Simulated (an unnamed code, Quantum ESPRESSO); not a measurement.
# Te2Au (P-3m1): zone-centre phonons, part 2 of 3

Which modes does Te2Au (P-3m1) have at the zone centre?

Quantum ESPRESSO 7.5; DFT LDA, scalar-relativistic, plane waves, GBRV ultrasoft pseudopotentials.

So far. Step 2 (A probe with smearing): No gap opens on this mesh, so smearing is kept; the start stands at -3.8 GPa. Step 4 (Self-consistent run for the response): The cell stands at 0.0067 GPa, close enough for phonons. The relaxed cell has a = 4.131, c = 5.061 Å (conventional setting).

## 5. Zone-centre response

At q = 0 one unit cell holds all displacements; symmetry groups them into irreducible representations that are solved one by one. With smeared occupations no response to a homogeneous field can be asked.

ph.in reads:

```
phonons
 &inputph
    prefix='x',
    outdir='./tmp',
    fildyn='g.dyn',
    tr2_ph=1.0d-18,
    alpha_mix(1)=0.4,
    nmix_ph=8,
 /
0.000000000000 0.000000000000 0.000000000000
```

Run with:

```console
$ OMP_NUM_THREADS=1 mpirun -n 4 ph.x -nk 4 -in ph.in > ph.out
```

Log:

```text
[banners, grids, parts of the stress and lines that vanish by symmetry left out]
[banner, memory and clock lines left out]
Program PHONON v.7.5

     ./tmp/x.save/

     IMPORTANT: XC functional enforced from input :
     Exchange-correlation= PZ
                           (   1   1   0   0   0   0   0)
     Any further DFT definition will be discarded
     Please, verify this is what you really want

     G-vector sticks info

     Check: negative core charge=   -0.000001
     Reading collected, re-writing distributed wavefunctions in ./tmp/

     Number and degeneracy of irreps per q-point
       N         xq(1)         xq(2)         xq(3)   N irreps
       1   0.000000000   0.000000000   0.000000000       9
     No degeneracy

     Calculation of q =    0.0000000   0.0000000   0.0000000

     phonons

     bravais-lattice index     =            0
     lattice parameter (alat)  =       7.8071  a.u.
     unit-cell volume          =     504.7926 (a.u.)^3
     number of atoms/cell      =            3
     number of atomic types    =            2
     kinetic-energy cut-off    =      40.0000  Ry
     charge density cut-off    =     240.0000  Ry
     convergence threshold     =      1.0E-18
     beta                      =       0.4000
     number of iterations used =            8
     Exchange-correlation= PZ
                           (   1   1   0   0   0   0   0)

     celldm(1)=    7.80708  celldm(2)=    0.00000  celldm(3)=    0.00000
     celldm(4)=    0.00000  celldm(5)=    0.00000  celldm(6)=    0.00000

     crystal axes: (cart. coord. in units of alat)
               a(1) = (  0.8660 -0.5000  0.0004 )
               a(2) = (  0.8660  0.5000  0.0004 )
               a(3) = ( -0.0005  0.0000  1.2249 )

     reciprocal axes: (cart. coord. in units 2 pi/alat)
               b(1) = (  0.5774 -1.0000  0.0002 )
               b(2) = (  0.5774  1.0000  0.0002 )
               b(3) = ( -0.0003  0.0000  0.8164 )

     Atoms inside the unit cell:

     Cartesian axes

     site n.  atom      mass           positions (alat units)
        1  Te    127.6000   tau(    1) = (    1.15455    0.00000    0.35622  )
        2  Te    127.6000   tau(    2) = (    0.57699   -0.00000    0.86944  )
        3  Au    196.9666   tau(    3) = (    0.00000    0.00000    0.00000  )

     Computing dynamical matrix for
                    q = (   0.0000000   0.0000000   0.0000000 )

      5 Sym.Ops. (with q -> -q+G )

     G cutoff =  370.5344  (  31769 G-vectors)     FFT grid: ( 40, 40, 48)
     G cutoff =  247.0229  (  17283 G-vectors)  smooth grid: ( 32, 32, 40)

     number of k points=   114  Marzari-Vanderbilt smearing, width (Ry)=  0.0200

     PseudoPot. # 1 for Te read from file:
     ./pseudo/Te.upf
     Pseudo is Ultrasoft + core correction, Zval =  6.0
     Using radial grid of  891 points,  5 beta functions with:
                l(1) =   0
                l(2) =   0
                l(3) =   1
                l(4) =   1
                l(5) =   2
     Q(r) pseudized with  6 coefficients,  rinner =    1.800   1.800   1.800
                                                       1.800   1.800

     PseudoPot. # 2 for Au read from file:
     ./pseudo/Au.upf
     Pseudo is Ultrasoft + core correction, Zval = 11.0
     Using radial grid of  985 points,  7 beta functions with:
                l(1) =   0
                l(2) =   0
                l(3) =   1
                l(4) =   1
                l(5) =   2
                l(6) =   2
                l(7) =   3
     Q(r) pseudized with  6 coefficients,  rinner =    1.900   1.900   1.900
                                                       1.900   1.900   1.900
                                                       1.900

     Mode symmetry, C_2h (2/m)  point group:

     Atomic displacements:
     There are    9 irreducible representations

     Representation     1      1 modes -  To be done

     Representation     2      1 modes -  To be done

     Representation     3      1 modes -  To be done

     Representation     4      1 modes -  To be done

     Representation     5      1 modes -  To be done

     Representation     6      1 modes -  To be done

     Representation     7      1 modes -  To be done

     Representation     8      1 modes -  To be done

     Representation     9      1 modes -  To be done

     Alpha used in Ewald sum =   2.3000

     Representation #   1 mode #   1

     Self-consistent Calculation

     Pert. #  1: Fermi energy shift (Ry) =     8.0643E-03     0.0000E+00

      iter #   1   av.it.:   6.0
      thresh= 1.000E-02 alpha_mix =  0.400 |ddv_scf|^2 =  3.211E-06

     Pert. #  1: Fermi energy shift (Ry) =    -2.7396E-02     0.0000E+00

      iter #   2   av.it.:  10.8
      thresh= 1.792E-04 alpha_mix =  0.400 |ddv_scf|^2 =  5.225E-07

     Pert. #  1: Fermi energy shift (Ry) =     3.2408E-03     0.0000E+00

      iter #   3   av.it.:  11.3
      thresh= 7.229E-05 alpha_mix =  0.400 |ddv_scf|^2 =  5.781E-08

     Pert. #  1: Fermi energy shift (Ry) =    -4.8924E-03     0.0000E+00

      iter #   4   av.it.:  11.0
      thresh= 2.404E-05 alpha_mix =  0.400 |ddv_scf|^2 =  3.239E-09

     Pert. #  1: Fermi energy shift (Ry) =    -5.6205E-03     0.0000E+00

      iter #   5   av.it.:  11.7
      thresh= 5.691E-06 alpha_mix =  0.400 |ddv_scf|^2 =  4.450E-11

     Pert. #  1: Fermi energy shift (Ry) =    -5.4821E-03     0.0000E+00

      iter #   6   av.it.:  11.6
      thresh= 6.670E-07 alpha_mix =  0.400 |ddv_scf|^2 =  2.532E-12

     Pert. #  1: Fermi energy shift (Ry) =    -5.3434E-03     0.0000E+00

      iter #   7   av.it.:  11.5
      thresh= 1.591E-07 alpha_mix =  0.400 |ddv_scf|^2 =  1.225E-13

     Pert. #  1: Fermi energy shift (Ry) =    -5.3106E-03     0.0000E+00

      iter #   8   av.it.:  11.5
      thresh= 3.500E-08 alpha_mix =  0.400 |ddv_scf|^2 =  6.073E-15

     Pert. #  1: Fermi energy shift (Ry) =    -5.3111E-03     0.0000E+00

      iter #   9   av.it.:  12.0
      thresh= 7.793E-09 alpha_mix =  0.400 |ddv_scf|^2 =  1.516E-16

     Pert. #  1: Fermi energy shift (Ry) =    -5.3134E-03     0.0000E+00

      iter #  10   av.it.:  11.7
      thresh= 1.231E-09 alpha_mix =  0.400 |ddv_scf|^2 =  2.067E-18

     Pert. #  1: Fermi energy shift (Ry) =    -5.3135E-03     0.0000E+00

      iter #  11   av.it.:  11.4
      thresh= 1.438E-10 alpha_mix =  0.400 |ddv_scf|^2 =  3.390E-19

     End of self-consistent calculation

     Convergence has been achieved

     Representation #   2 mode #   2

     Self-consistent Calculation

     Pert. #  1: Fermi energy shift (Ry) =    -5.7990E-03    -6.4623E-27

      iter #   1   av.it.:   5.8
      thresh= 1.000E-02 alpha_mix =  0.400 |ddv_scf|^2 =  1.756E-06

     Pert. #  1: Fermi energy shift (Ry) =     1.9612E-02    -3.2312E-27

      iter #   2   av.it.:  10.8
      thresh= 1.325E-04 alpha_mix =  0.400 |ddv_scf|^2 =  2.838E-07

     Pert. #  1: Fermi energy shift (Ry) =    -2.6680E-03    -3.2312E-27

      iter #   3   av.it.:  11.3
      thresh= 5.328E-05 alpha_mix =  0.400 |ddv_scf|^2 =  3.891E-08

     Pert. #  1: Fermi energy shift (Ry) =     3.9403E-03    -3.2312E-27

[...]
Pert. #  1: Fermi energy shift (Ry) =     3.9433E-03    -1.6156E-27

[...]
Pert. #  1: Fermi energy shift (Ry) =     3.9334E-03    -1.6156E-27

[...]
Pert. #  1: Fermi energy shift (Ry) =     3.8220E-03    -1.6156E-27

[...]
Pert. #  1: Fermi energy shift (Ry) =     3.8041E-03    -1.6156E-27

[...]
Pert. #  1: Fermi energy shift (Ry) =     3.8050E-03    -1.6156E-27

[...]
Pert. #  1: Fermi energy shift (Ry) =     3.8069E-03    -1.6156E-27

[...]
Pert. #  1: Fermi energy shift (Ry) =     3.8069E-03    -1.6156E-27

[...]
End of self-consistent calculation

     Convergence has been achieved

     Representation #   3 mode #   3

     Self-consistent Calculation
[...]
End of self-consistent calculation

     Convergence has been achieved

     Representation #   4 mode #   4

     Self-consistent Calculation
[...]
End of self-consistent calculation

     Convergence has been achieved

     Representation #   5 mode #   5

     Self-consistent Calculation
[...]
End of self-consistent calculation

     Convergence has been achieved

     Representation #   6 mode #   6

     Self-consistent Calculation
[...]
End of self-consistent calculation

     Convergence has been achieved

     Representation #   7 mode #   7

     Self-consistent Calculation
[...]
End of self-consistent calculation

     Convergence has been achieved

     Representation #   8 mode #   8

     Self-consistent Calculation
[...]
End of self-consistent calculation

     Convergence has been achieved

     Representation #   9 mode #   9

     Self-consistent Calculation
[...]
iter #   5   av.it.:  11.8
      thresh= 3.063E-06 alpha_mix =  0.400 |ddv_scf|^2 =  8.172E-12
      iter #   6   av.it.:  12.0
      thresh= 2.859E-07 alpha_mix =  0.400 |ddv_scf|^2 =  2.930E-13
      iter #   7   av.it.:  11.7
      thresh= 5.413E-08 alpha_mix =  0.400 |ddv_scf|^2 =  1.568E-14
      iter #   8   av.it.:  11.6
      thresh= 1.252E-08 alpha_mix =  0.400 |ddv_scf|^2 =  1.190E-15
      iter #   9   av.it.:  11.9
      thresh= 3.450E-09 alpha_mix =  0.400 |ddv_scf|^2 =  3.869E-17
      iter #  10   av.it.:  11.5
      thresh= 6.220E-10 alpha_mix =  0.400 |ddv_scf|^2 =  4.068E-18
      iter #  11   av.it.:  11.7
      thresh= 2.017E-10 alpha_mix =  0.400 |ddv_scf|^2 =  1.077E-19

     End of self-consistent calculation

     Convergence has been achieved

     Number of q in the star =    1
     List of q in the star:
          1   0.000000000   0.000000000   0.000000000

     Diagonalizing the dynamical matrix

     q = (    0.000000000   0.000000000   0.000000000 )

 **************************************************************************
     freq (    1) =      -0.181622 [THz] =      -6.058246 [cm-1]
     freq (    2) =      -0.181463 [THz] =      -6.052955 [cm-1]
     freq (    3) =      -0.141791 [THz] =      -4.729649 [cm-1]
     freq (    4) =       1.563455 [THz] =      52.151251 [cm-1]
     freq (    5) =       1.563464 [THz] =      52.151529 [cm-1]
     freq (    6) =       3.912110 [THz] =     130.493939 [cm-1]
     freq (    7) =       4.075267 [THz] =     135.936291 [cm-1]
     freq (    8) =       4.075271 [THz] =     135.936421 [cm-1]
     freq (    9) =       4.405333 [THz] =     146.946095 [cm-1]
 **************************************************************************

     Mode symmetry, C_2h (2/m)  point group:

     freq (   1-   1) =         -6.1  [cm-1]   --> A_u             I
     freq (   2-   2) =         -6.1  [cm-1]   --> B_u             I
     freq (   3-   3) =         -4.7  [cm-1]   --> B_u             I
     freq (   4-   4) =         52.2  [cm-1]   --> A_g             R
     freq (   5-   5) =         52.2  [cm-1]   --> B_g             R
     freq (   6-   6) =        130.5  [cm-1]   --> B_u             I
     freq (   7-   7) =        135.9  [cm-1]   --> A_u             I
     freq (   8-   8) =        135.9  [cm-1]   --> B_u             I
     freq (   9-   9) =        146.9  [cm-1]   --> A_g             R
```

Numbers from this step:

```
largest acoustic frequency at the zone centre before the sum rule : -6.06 cm⁻¹
highest optical zone-centre mode (no LO-TO term)                  : 146.9 cm⁻¹
lowest optical zone-centre mode                                   : 52.15 cm⁻¹
```

The acoustic modes at Γ come out as far as 6.1 cm⁻¹ from zero, where they should vanish, a small numerical error.

## 6. Zone-centre analysis

A rigid shift of the crystal must cost nothing, but grids and finite bases break this; the acoustic sum rule is imposed before the matrix is diagonalised again.

dynmat.in reads:

```
 &input
    fildyn='g.dyn',
    asr='crystal',
    fileig='dynmat.eig',
 /
```

Run with:

```console
$ dynmat.x -in dynmat.in > dynmat.out
```

Log:

```text
[banner, memory and clock lines left out]
Program DYNMAT v.7.5

     Reading Dynamical Matrix from file g.dyn
     ...Force constants read
     ...epsilon and Z* not read (not found on file)
     Acoustic Sum Rule: || Z*(ASR) - Z*(orig)|| =    0.000000E+00
     Acoustic Sum Rule: ||dyn(ASR) - dyn(orig)||=    7.487619E-04
     A direction for q was not specified:TO-LO splitting will be absent

     Polarizability (A^3 units)
     multiply by 1.000000 for Clausius-Mossotti correction
         0.000000    0.000000    0.000000
         0.000000    0.000000    0.000000
         0.000000    0.000000    0.000000

     IR activities are in (D/A)^2/amu units

# mode   [cm-1]    [THz]      IR
    1     -0.00   -0.0000    0.0000
    2     -0.00   -0.0000    0.0000
    3     -0.00   -0.0000    0.0000
    4     52.15    1.5635    0.0000
    5     52.15    1.5635    0.0000
    6    130.50    3.9122    0.0000
    7    135.92    4.0747    0.0000
    8    135.92    4.0747    0.0000
    9    146.95    4.4053    0.0000

[end of the log left out, with the tail of the file of modes that dynmat.x writes under the same name]
```

Unit eigenvectors of the mass-weighted matrix after the sum rule; no LO-TO term. The modes at Γ (shares of kinetic energy by element, %):

| mode | frequency (cm⁻¹) | Te % | Au % |
| --- | --- | --- | --- |
| 1 | 0.0 | 56 | 44 |
| 2 | 0.0 | 56 | 44 |
| 3 | 0.0 | 56 | 44 |
| 4 | 52.2 | 100 | 0 |
| 5 | 52.2 | 100 | 0 |
| 6 | 130.5 | 44 | 56 |
| 7 | 135.9 | 44 | 56 |
| 8 | 135.9 | 44 | 56 |
| 9 | 147.0 | 100 | 0 |

Displacements in mode 4 (52.2 cm⁻¹), the largest set to 1:
```
Te1  0.00  1.00  0.00
Te2  0.00 -1.00  0.00
Au3  0.00  0.00  0.00
```

Displacements in mode 9 (147.0 cm⁻¹), the largest set to 1:
```
Te1  0.00  0.00  1.00
Te2  0.00  0.00 -1.00
Au3  0.00  0.00  0.00
```

The rule moves no optical mode by more than 0.1 cm⁻¹.

## 7. Sum rules set otherwise (asr simple)

The rule can be imposed in more than one way; the choices should agree where the raw error is small.

dynmat.in reads:

```
 &input
    fildyn='g.dyn',
    asr='simple',
    fileig='dynmat.eig',
 /
```

Run with:

```console
$ dynmat.x -in dynmat.in > dynmat.out
```

Log:

```text
[banner, memory and clock lines left out]
Program DYNMAT v.7.5

     Reading Dynamical Matrix from file g.dyn
     ...Force constants read
     ...epsilon and Z* not read (not found on file)
     A direction for q was not specified:TO-LO splitting will be absent

     Polarizability (A^3 units)
     multiply by 1.000000 for Clausius-Mossotti correction
         0.000000    0.000000    0.000000
         0.000000    0.000000    0.000000
         0.000000    0.000000    0.000000

     IR activities are in (D/A)^2/amu units

# mode   [cm-1]    [THz]      IR
    1     -0.00   -0.0000    0.0000
    2     -0.00   -0.0000    0.0000
    3     -0.00   -0.0000    0.0000
    4     52.43    1.5719    0.0000
    5     52.43    1.5719    0.0000
    6    130.57    3.9145    0.0000
    7    136.08    4.0795    0.0000
    8    136.08    4.0796    0.0000
    9    147.04    4.4080    0.0000

[cm-1]
[end of the log left out, with the tail of the file of modes that dynmat.x writes under the same name]
```

Read from the output:

```
highest optical zone-centre mode (no LO-TO term) : 147.0 cm⁻¹
lowest optical zone-centre mode                  : 52.43 cm⁻¹
```

Zone-centre frequencies as printed; negative means imaginary. Modes:

```
mode  frequency (cm⁻¹)
   1                 0
   2                 0
   3                 0
   4             52.43
   5             52.43
   6             130.6
   7             136.1
   8             136.1
   9               147
```

Against the first rule no mode moves by more than 0.3 cm⁻¹.

## 8. Sum rules set otherwise: a sum rule for molecules or wires on a crystal

This rule also removes rotations, which suits molecules and not a crystal; it is tried to see the harm.

dynmat.in reads:

```
 &input
    fildyn='g.dyn',
    asr='zero-dim',
    fileig='dynmat.eig',
 /
```

Run with:

```console
$ dynmat.x -in dynmat.in > dynmat.out
```

Log:

```text
[banner, memory and clock lines left out]
Program DYNMAT v.7.5

     Reading Dynamical Matrix from file g.dyn
     ...Force constants read
     ...epsilon and Z* not read (not found on file)
     Acoustic Sum Rule: || Z*(ASR) - Z*(orig)|| =    0.000000E+00
     Acoustic Sum Rule: ||dyn(ASR) - dyn(orig)||=    3.180987E-01
     A direction for q was not specified:TO-LO splitting will be absent

     Polarizability (A^3 units)
     multiply by 1.000000 for Clausius-Mossotti correction
         0.000000    0.000000    0.000000
         0.000000    0.000000    0.000000
         0.000000    0.000000    0.000000

     IR activities are in (D/A)^2/amu units

# mode   [cm-1]    [THz]      IR
    1     -0.00   -0.0000    0.0000
    2     -0.00   -0.0000    0.0000
    3     -0.00   -0.0000    0.0000
    4     -0.00   -0.0000    0.0000
    5      0.00    0.0000    0.0000
    6      0.00    0.0000    0.0000
    7     71.34    2.1386    0.0000
    8    134.03    4.0180    0.0000
    9    144.65    4.3366    0.0000

[end of the log left out, with the tail of the file of modes that dynmat.x writes under the same name]
```

The run ended normally, but on settings that are not sound.

The fault: a sum rule for molecules or wires on a crystal; 3 optical modes are projected out to zero frequency, as if they were rotations.

For a crystal the rule has to be 'simple' or 'crystal'.

Zone-centre frequencies as printed; negative means imaginary. Modes:

| mode | frequency (cm⁻¹) |
| --- | --- |
| 1 | 0 |
| 2 | 0 |
| 3 | 0 |
| 4 | 0 |
| 5 | 0 |
| 6 | 0 |
| 7 | 71.34 |
| 8 | 134 |
| 9 | 144.7 |

(Continued in part 3 of 3.)

[Host names and launcher messages were left out of these logs when they were recorded.]

[Logs are printed without paths, hosts, clocks, repeated set-up lines and the standing remarks that a program may print on its own settings, such as how far it seeks lower states.]

[Hosts, paths, dates, database ids (printed as entryN), source tags and the programs' standing remarks are cut or masked in the printed files.]
